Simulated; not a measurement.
# Bands, cutoff and cost in G0W0 for InS (Pnnm), part 2 of 2

Aim: see how the G0W0 gap of InS (Pnnm) on LDA moves with empty bands and screening cutoff, and what each rung costs.

G0W0 on LDA, plane waves, PAW. Known limits of the many-body steps: not at the basis limit; no spin-orbit coupling; coarse k mesh.

So far. Step 4 (1021 empty bands, screening to 180 eV): Against the run with 4×2×4 mesh, 474 empty bands, screening to 108 eV, the gap moves by −0.003 eV.

The database entry behind the starting cell differs from later determinations by our own check (old, unrefined inner coordinates), so it need not match the best structure at ambient conditions.

### 5. Changing the frequency model: 4×2×4 mesh, 1021 empty bands, screening to 180 eV, plasmon pole

A plasmon pole stands in for the full frequency dependence of the screening; this run shows what that costs in accuracy.

input.yaml

```yaml
crystal:
  lattice:
    - [4.443, 0.0, 0.0]
    - [0.0, 10.642, 0.0]
    - [0.0, 0.0, 3.94]
  atoms:
    - { symbol: In, position: [0.125, 0.121, 0.0] }
    - { symbol: In, position: [0.875, 0.879, 0.0] }
    - { symbol: In, position: [0.625, 0.379, 0.5] }
    - { symbol: In, position: [0.375, 0.621, 0.5] }
    - { symbol: S, position: [0.995, 0.355, 0.0] }
    - { symbol: S, position: [0.005, 0.645, 0.0] }
    - { symbol: S, position: [0.495, 0.145, 0.5] }
    - { symbol: S, position: [0.505, 0.855, 0.5] }
kpoints:
  mp_grid: { grid: [4, 2, 4] }
hamiltonian:
  xc: lda
scf:
  occupations: { method: fixed }
gw:
  n_empty_bands: 1021
  ecut_chi: 180.0
  qp_bands: [v2, c2]
  qp_kpoints: band_edges
  screening: { model: godby_needs }
```

Launch:

```bash
> dft run input.yaml --threads 3 --pin off --max-ram 92160MiB --backend cuda --events-out ev --progress --plain --runs-dir out --devices 1 --max-vram 13GiB  # rebuilt from the run's record
```

Numbers of over 12 decimals in the logs are rounded to 6 here.

The log of the run:

```text
GPUs: using 1 of 1 available (devices: 1).
[...]
GPU FFT provider: cuFFT
GPU libraries: cuBLAS 13.8.2, cuFFT 12.4.0, cuSOLVER 12.3.4
Crystal: 8 atoms, lattice volume = 186.293 Å³
Basis set: ecut = 420 eV, 3645 PW (Γ)
Bands: 46, of which v1, the nominal top of the filled ones, is band 38 counted from 1 (37 counted from 0)
Symmetry: 8 space group operations
[...]
k-points: 18 of 32
[...]
2    40      9.3292    -7.9745    -3.8206   -11.9677  0.8023     9.5020     9.5018  root
[...]
17    37      6.4602   -16.7579     1.5577   -14.7693  0.7727     6.0279     6.0292  root
    17    38      6.4602   -16.7579     1.5577   -14.7693  0.7727     6.0279     6.0292  root
    17    39      8.3556   -10.4673    -3.6291   -14.4998  0.7929     8.7599     8.7591  root
    17    40      8.3556   -10.4673    -3.6291   -14.4998  0.7929     8.7599     8.7591  root
[key lines of the parts left out:]
SCF converged after 7 iterations
Free energy (F): -25310.959558 eV
Fermi energy:    7.329736 eV
```

Wall time 1.7 min (1 × NVIDIA H100 80GB HBM3 (shared by 6 runs) with 3 threads of AMD EPYC 7R13 (Zen 3), shared host); peak memory 5.6 GiB.

This step gave:

* bands summed: 1059
* plasmon-pole fit frequency: 23.72 eV
* RPA ε∞ on this mesh (eigenvalues): 9.066, 9.348, 16.19
* plane waves in the screening matrix: 1043
* G0W0 gap on the mesh: 1.694 eV
* k of the valence top: -0.5, -0.5, 0
* k of the conduction bottom: 0, -0.5, 0
* starting gap on the mesh: 1.026 eV
* least direct G0W0 gap on the computed points: 2.524 eV

Against the run with 4×2×4 mesh, 1021 empty bands, screening to 180 eV, the gap moves by +0.017 eV.

### 6. Changing the files and raising the bands: 4×2×4 mesh, 1514 empty bands, screening to 234 eV, hard PAW files

Other atomic data (hard PAW) test the pseudisation: the cutoff goes from 420 to 710 eV and the valence electrons from 76 to 108, which opens shells that were frozen. Bands and screening cutoff change too, so the step is no clean test of the files.

Edit input.yaml of step 5 so:

```diff
@@ -18,2 +18,3 @@
   xc: lda
+  pseudopotentials: { kind: paw, source: dft }
 scf:
@@ -21,6 +22,6 @@
 gw:
-  n_empty_bands: 1021
-  ecut_chi: 180.0
+  n_empty_bands: 1514
+  ecut_chi: 234.0
   qp_bands: [v2, c2]
   qp_kpoints: band_edges
-  screening: { model: godby_needs }
+  screening: { model: contour_deformation }
```

The log of the run:

```text
GPUs: using 1 of 1 available (devices: 1).
[...]
GPU FFT provider: cuFFT
GPU libraries: cuBLAS 13.8.2, cuFFT 12.4.0, cuSOLVER 12.3.4
Crystal: 8 atoms, lattice volume = 186.293 Å³
Basis set: ecut = 710 eV, 8033 PW (Γ)
Bands: 65, of which v1, the nominal top of the filled ones, is band 54 counted from 1 (53 counted from 0)
Symmetry: 8 space group operations
[...]
k-points: 18 of 32
[...]
2    56     10.4446    -7.9848    -3.8230   -11.9794  0.7783    10.6166    10.6162  root
[...]
17    53      7.5744   -16.7667     1.4905   -14.7803  0.7378     7.0731     7.0785  root
    17    54      7.5744   -16.7667     1.4905   -14.7803  0.7378     7.0731     7.0785  root
    17    55      9.4702   -10.4659    -3.7443   -14.4987  0.7692     9.7596     9.7586  root
    17    56      9.4702   -10.4659    -3.7443   -14.4987  0.7692     9.7596     9.7586  root
[key lines of the parts left out:]
SCF converged after 8 iterations
Free energy (F): -38787.934900 eV
Fermi energy:    8.443864 eV
```

Wall time 4.1 min (1 × NVIDIA H100 80GB HBM3 (shared by 6 runs) with 3 threads); peak memory 12 GiB.

This step gave:

```
bands summed                                 : 1568
RPA ε∞ on this mesh (eigenvalues)            : 9.063, 9.347, 16.18
plane waves in the screening matrix          : 1525
G0W0 gap on the mesh                         : 1.677 eV
k of the valence top                         : -0.5, -0.5, 0
k of the conduction bottom                   : 0, -0.5, 0
starting gap on the mesh                     : 1.026 eV
least direct G0W0 gap on the computed points : 2.517 eV
```

Against the run with 4×2×4 mesh, 1021 empty bands, screening to 180 eV, the gap moves by +0.0001 eV.

### 7. The runs together

Times are wall times on 1 × NVIDIA H100 80GB HBM3 (shared by 6 runs) with 3 threads of AMD EPYC 7R13 (Zen 3), shared host, good to a factor of about two.

```tsv
mesh	files	frequency	bands summed	cutoff (eV)	start (eV)	G0W0 (eV)	time	host memory (GiB)
4×2×4	default PAW	contour deformation	205	54	1.026	1.670	18 s	1.4
4×2×4	default PAW	contour deformation	512	108	1.026	1.680	28 s	2.3
4×2×4	default PAW	contour deformation	1059	180	1.026	1.677	59 s	5.0
4×2×4	default PAW	plasmon pole	1059	180	1.026	1.694	1.7 min	5.6
4×2×4	hard PAW	contour deformation	1568	234	1.026	1.677	4.1 min	12
```

The parts of the quasiparticle energy at the two band edges (eV; QP = start + Σx + Σc − Vxc):

```tsv
run	edge	start	Σx	Σc	Vxc	Z	QP
205 bands	valence top	7.33	-16.80	1.55	-15.43	0.76	7.50
205 bands	conduction bottom	8.41	-11.49	-2.75	-15.00	0.77	9.17
512 bands	valence top	7.33	-16.80	1.17	-15.43	0.75	7.13
512 bands	conduction bottom	8.41	-11.49	-3.11	-15.00	0.76	8.81
1059 bands	valence top	7.33	-16.80	0.98	-15.43	0.75	6.94
1059 bands	conduction bottom	8.41	-11.49	-3.31	-15.00	0.76	8.62
```

 Where G0W0 reorders the edges (205 bands, 512 bands and 1059 bands), the two states listed lie further apart at the start than the starting gap.

### 8. Outcome

| Quantity | Value |
| --- | --- |
| 205 bands, 54 eV | 1.670 eV |
| 512 bands, 108 eV | 1.680 eV |
| 1059 bands, 180 eV | 1.677 eV |
| mesh and start | 4×2×4, LDA |

What this shows: From 205 to 1059 bands the gap moves by +0.01 eV while the time grows 3.2-fold. Σc changes by −0.56 eV at the valence top and −0.55 eV at the conduction bottom, so the levels themselves move more than the gap between them. The gap turns back along the series, so no limit is drawn from it. The plasmon-pole model gives +0.02 eV against contour deformation, 3 % of the correction, and saved no time in this program. With hard PAW files and 1568 bands the gap is 1.68 eV. The 4×2×4 mesh misses a band edge: over a band path and its finer mesh (run apart) the LDA gap is 0.51 eV, so the G0W0 gap over the zone may lie about 0.51 eV below its value on the mesh. The 4×2×4 mesh is coarse for this cell (its supercell is 16 Å along the shortest edge). The RPA ε∞ on it, from the LDA start, is 9.07, 9.35 and 16.19; such meshes misread the long-range screening, most where the gap is narrow. The many-body steps are scalar-relativistic: spin-orbit coupling is not in them.

[Paths, hosts, dates, memory and timing lines, banners, echoed tables and standing remarks are left out of the program output.]

[Logs are printed without paths, hosts, clocks, repeated set-up lines and the standing remarks that a program may print on its own settings, such as how far it seeks lower states.]

[Runs of the session that timed out or met a known fault of the program may be left out.]

[Cells called generated may have been cut or substituted from an entry of the Crystallography Open Database or the Materials Project.]

[Hosts, paths, dates, database ids (printed as entryN), source tags and the programs' standing remarks are cut or masked in the printed files.]
